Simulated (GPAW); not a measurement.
**Angle-resolved view of the (110) face of bcc Rb (4-atom slab)**

Aim: the bands that angle-resolved photoemission would see on the (110) face of bcc Rb (4-atom slab), and the vacuum level.

Method: DFT, PBEsol, PAW datasets of GPAW, plane waves, scalar-relativistic, in GPAW 26.7.0.

## Step 1: The starting structure

The cell holds 4 atoms: 4 Rb. Its edges and angles: a = 4.854 Å, b = 7.927 Å, c = 27.890 Å, α = 90.0°, β = 90.0°, γ = 144.7°. It derives from Rb. How the cell was made: stoichiometric; both faces alike. Regions: L1, 1 atom (1 Rb); L2, 1 atom (1 Rb); L3, 1 atom (1 Rb); rest, 1 atom (1 Rb). Vacuum lies along c.

As a file:

```xyz
4
Lattice="4.8541 0.0000 0.0000 -6.4721 4.5765 0.0000 0.0000 0.0000 27.8900" Properties=species:S:1:pos:R:3
Rb    0.0000    0.0000   19.8900
Rb   -3.2360    2.2882   15.9267
Rb    0.0000    0.0000   11.9633
Rb   -3.2360    2.2882    8.0000
```

## Step 2: Relaxing the atoms

Levels and vacuum steps follow bond lengths, so the atoms are relaxed first. 2 atoms are held to stand for the bulk.

run.py

```python
import json
import numpy as np
from ase import Atoms
from ase.parallel import paropen
from gpaw import GPAW, PW, FermiDirac, Mixer, MixerDif, setup_paths
from ase.constraints import FixAtoms
from ase.optimize import BFGS

setup_paths.insert(0, '.')
atoms = Atoms(['Rb', 'Rb', 'Rb', 'Rb'],
              cell=[[4.854072, 0.0, 0.0], [-6.472097, 4.576463, 0.0], [0.0, 0.0, 27.890001]],
              scaled_positions=[[0.0, 0.0, 0.713159], [0.0, 0.5, 0.571053], [0.0, 0.0, 0.428947], [0.0, 0.5, 0.286841]],
              pbc=(True, True, True))
params = dict(mode=PW(420),
              xc='PBEsol',
              kpts={'size': (10, 10, 1), 'gamma': True},
              occupations=FermiDirac(0.05),
              nbands=-8,
              maxiter=200,
              txt='gs.txt',
              mixer=Mixer(0.05, 8, 80))
atoms.set_constraint(FixAtoms([1, 2]))
atoms.calc = calc = GPAW(**params)
opt = BFGS(atoms, trajectory='relax.traj', logfile='relax.log')
done = opt.run(fmax=0.03, steps=45)
atoms.get_potential_energy()
ef = calc.get_fermi_level()
nk, ns = len(calc.get_ibz_k_points()), calc.get_number_of_spins()
out = dict(free=atoms.get_potential_energy(force_consistent=True), ef=ef, nel=calc.get_number_of_electrons(), cell=atoms.cell[:], frac=atoms.get_scaled_positions(wrap=False),
           eig=[[calc.get_eigenvalues(k, s) for k in range(nk)] for s in range(ns)], forces=atoms.get_forces(apply_constraint=False), done=bool(done))
out['v'] = calc.get_electrostatic_potential().mean(axis=(0, 1))
with paropen('out.json', 'w') as f:
    json.dump(out, f, default=lambda a: a.tolist())
```

Launch:

```bash
$ gpaw-setup -f PBEsol Rb > setup.log
$ OMP_NUM_THREADS=1 mpirun -n 4 gpaw python run.py > run.log
```

The log of the run:

```text
__  _  _
 | _ |_)|_||  |
 |__||  | ||/\| - 26.7.0

units:  Angstrom and eV
cores:  4
OpenMP: True

Versions:

Paths:

Git-hashes:

OMP_NUM_THREADS: 1

Environment variables:
  GPAW_CPUPY:          False
  GPAW_DEBUG:          False
  GPAW_MPI_BACKEND:    cgpaw
  GPAW_MPI_OPTIONS:    None
  GPAW_NO_C_EXTENSION: False
  GPAW_NO_GPU_MPI:     False
  GPAW_TRACE:          False
  GPAW_USE_GPUS:       False

Input parameters:
  mode=PW(ecut=420.0),
  kpts=MonkhorstPack(size=(10, 10, 1), gamma=True),
  maxiter=200,
  mixer=Pulay(name='pulay', nmaxold=8, beta=0.05, weight=80, sigma=0.015, g_ss=None),
  nbands=-8,
  occupations=Occupations(name='fermi-dirac', width=0.05, fixmagmom=False),
  xc=XC(name='PBEsol')

Diagonalizing LCAO Hamiltonian
Converting LCAO to pw mode

               Rb

         Rb

               Rb

         Rb

Atoms  # Å, Bohr magnetons
|   | symbol |         x |        y |         z |    initial magnetic moments |
|---|--------|-----------|----------|-----------|-----------------------------|
| 0 |     Rb |  0.000000 | 0.000000 | 19.890005 | ( 0.0000,  0.0000,  0.0000) |
| 1 |     Rb | -3.236048 | 2.288232 | 15.926669 | ( 0.0000,  0.0000,  0.0000) |
| 2 |     Rb |  0.000000 | 0.000000 | 11.963332 | ( 0.0000,  0.0000,  0.0000) |
| 3 |     Rb | -3.236048 | 2.288232 |  7.999996 | ( 0.0000,  0.0000,  0.0000) |

Unit cell  # Å
| periodic |         x |        y |         z |   lengths |     angles |
|----------|-----------|----------|-----------|-----------|------------|
|      yes |  4.854072 | 0.000000 |  0.000000 |  4.854072 |  90.000000 |
|      yes | -6.472097 | 4.576463 |  0.000000 |  7.926667 |  90.000000 |
|      yes |  0.000000 | 0.000000 | 27.890001 | 27.890001 | 144.735614 |

Number of symmetries: 2
Symmetry operations  # r_c * U_cc + t_c -> r_c
|   | kind |            matrix            |
|---|------|------------------------------|
| 0 |  E   |  1, 0, 0,  0, 1, 0,  0, 0, 1 |
| 1 |  C2  | -1, 0, 0,  0,-1, 0,  0, 0, 1 |

BZ-sampling:
  Number of BZ points: 100
  Number of IBZ points: 52

  Monkhorst-Pack size: [10, 10, 1]
  Monkhorst-Pack shift: [0.05, 0.05, 0.0]

K-points  # in reciprocal-cell coordinates
|     |                                coordinates |     weight |
|-----|--------------------------------------------|------------|
|   0 | (  0.00000000,   0.00000000,   0.00000000) | 0.01000000 |
|   1 | (  0.00000000,   0.10000000,   0.00000000) | 0.02000000 |
|   2 | (  0.00000000,   0.20000000,   0.00000000) | 0.02000000 |
|   3 | (  0.00000000,   0.30000000,   0.00000000) | 0.02000000 |
|   4 | (  0.00000000,   0.40000000,   0.00000000) | 0.02000000 |
|   5 | (  0.00000000,   0.50000000,   0.00000000) | 0.01000000 |
|   6 | (  0.10000000,  -0.40000000,   0.00000000) | 0.02000000 |
|   7 | (  0.10000000,  -0.30000000,   0.00000000) | 0.02000000 |
|   8 | (  0.10000000,  -0.20000000,   0.00000000) | 0.02000000 |
|   9 | (  0.10000000,  -0.10000000,   0.00000000) | 0.02000000 |
| ... |                                            |            |
|  51 | (  0.50000000,   0.50000000,   0.00000000) | 0.01000000 |

Plane wave coefficients: 12170
Cutoff: 420.0 eV

Spin-components: 1 (collinear spins)
Bands:           26
Projectors:      20
Spin-degeneracy: 2
Datatype:        complex128

  Storage: CPU
  Wave functions: 261_768_832 bytes (65_442_208 per core)
  Projectors: 181_224_576 bytes (45_306_144 per core)

Parallelization:
  kpt:    4
  domain: 1
  band:   1

Density:
  Valence electrons: 36.0
  Components: 1
  Grid points: [ 24  40 135]
  Charge: 0.0  # |e|

Potential:
  Grid points: [ 24  40 135]

species:
  Rb:
    name:    Rubidium
    Z:       37.0
    valence: 9
    core:    28
    charge:  0.0  # [|e|]
    compensation charges:
      type: gauss
      rc: 0.38  # [Å]
      lmax: 2
    cutoffs:
      filter: 2.43  # [Å]
      core: 1.99  # [Å]
    projectors
    | kind |    occ | energy [eV] | rcut [Å] |
    |------|--------|-------------|----------|
    |   4s |  2.000 |     -31.891 |    1.376 |
    |   5s |  1.000 |      -2.222 |    1.376 |
    |   4p |  6.000 |     -15.981 |    1.270 |
    |    p |        |      11.231 |    1.270 |
    |    d |        |       0.000 |    1.217 |

    Using partial waves for Rb as LCAO basis

Reference energy: -324211.726879  # eV

eigensolver:
  PPCG
  Converge bands: occupied
  niter=2

density mixing:
  Pulay-Mixer
  Linear mixing parameters: 0.05
  Old densities: 8
  Fourier metric: weight=80, sigma=0.015

occupation numbers:
  Fermi-Dirac:
    width: 0.0500  # eV

poisson solver:
  ecut: 3360.0  # eV

xc functional:
  name: PBEsol with 2 nearest neighbor stencil

Initialization done in: 3.138 s

convergence criteria:
- Maximum [total energy] change in last 3 cyles: 0.0005 eV / valence electron
- Maximum integral of absolute [dens]ity change: 0.0001 electrons / valence electron
- Maximum integral of absolute [eigenst]ate change: 4e-08 eV^2 / valence electron
maximum number of iterations: 200

SCF iterations
|iter     |     time |      energy | eigst |  dens |
|---------|----------|-------------|-------|-------|
|iter:   1|       0s |   -4.294996 | -0.81 |       |
|iter:   2|       4s |   -4.213869 | -2.20 | -1.26 |
|iter:   3|       9s |   -3.883817 | -2.58 | -1.30 |
|iter:   4|      13s |   -3.681506 | -2.34 | -1.48 |
|iter:   5|      17s |   -3.680992 | -4.13 | -1.74 |
|iter:   6|      22s |   -3.689722c| -3.35 | -1.77 |
|iter:   7|      26s |   -3.688932c| -4.91 | -2.30 |
|iter:   8|      30s |   -3.688246c| -4.52 | -2.40 |
|iter:   9|      35s |   -3.688414c| -5.47 | -2.82 |
|iter:  10|      39s |   -3.688443c| -6.80 | -3.10 |
|iter:  11|      43s |   -3.688489c| -6.04 | -3.24 |
|iter:  12|      48s |   -3.688492c| -7.72c| -3.80 |
|iter:  13|      52s |   -3.688492c| -7.24 | -3.93 |
|iter:  14|      54s |   -3.688492c| -8.00c| -4.68c|

Converged in 14 steps
SCF loop duration: 58.249 s (4.161 s/step)
Energy contributions relative to reference atoms: (reference = -324211.726879)

Energy contributions:
  Kinetic:           4.140002
  Coulomb:          -3.455131
  Zero:             -0.127726
  External:          0.000000
  Xc:               -4.229536
  Entropy:          -0.032202
  Spinorbit:         0.000000
  ----------------------------
  Free energy:      -3.704593
  Extrapolated:     -3.688492

dipole moment: (-24.758370, -35.013631, 0.000007)  # |e|*Ang

Fermi level: -0.222
Eigenvalues  # (at kpt = [0.000, 0.000, 0.000])
| band index |      eig [eV] | occ [0-2] |
|------------|---------------|-----------|
|          0 |       -29.245 |     2.000 |
|        ... |               |           |
|         12 |       -13.121 |     2.000 |
|         13 |       -13.110 |     2.000 |
|         14 |       -13.101 |     2.000 |
|         15 |       -13.101 |     2.000 |
|         16 |        -2.123 |     2.000 |
|         17 |        -1.777 |     2.000 |
|         18 |        -1.208 |     2.000 |
|         19 |        -0.515 |     1.994 |
|         20 |         0.487 |     0.000 |
|         21 |         0.885 |     0.000 |
|         22 |         1.460 |     0.000 |
|         23 |         2.166 |     0.000 |
|         24 |         2.225 |     0.000 |
|         25 |         2.982 |     0.000 |

No gap
No difference between direct/indirect transitions

Forces  # eV/Ang
|       x |       y |        z |
|---------|---------|----------|
| 0.00000 | 0.00000 | -0.01402 |  # Rb   0
| 0.00000 | 0.00000 |  0.00657 |  # Rb   1
| 0.00000 | 0.00000 | -0.00659 |  # Rb   2
| 0.00000 | 0.00000 |  0.01408 |  # Rb   3

Force computation time: 0.270  # s
```

The job ended after 63 s (4 MPI ranks of Intel Xeon 6975P-C (Granite Rapids), shared host; 4.2 min of CPU time).

Hardly anything moved in the relaxation; the energy changed by under 0.2 meV an atom.

Numbers from this step:

| Item | Value |
| --- | --- |
| free energy | -3.705 eV |
| Fermi energy | -0.2219 eV |
| work function, upper face | 2.278 eV |
| work function, lower face | 2.278 eV |

(Continued in part 2 of 2.)

[Logs are printed without paths, hosts, clocks, repeated set-up lines and the standing remarks that a program may print on its own settings, such as how far it seeks lower states.]

[Hosts, paths, dates, database ids (printed as entryN), source tags and the programs' standing remarks are cut or masked in the printed files.]

[Maps of the electrostatic potential energy from the unnamed code leave out the sawtooth potential of an applied field or a dipole correction, so their vacuum need not be flat; work functions include it.]
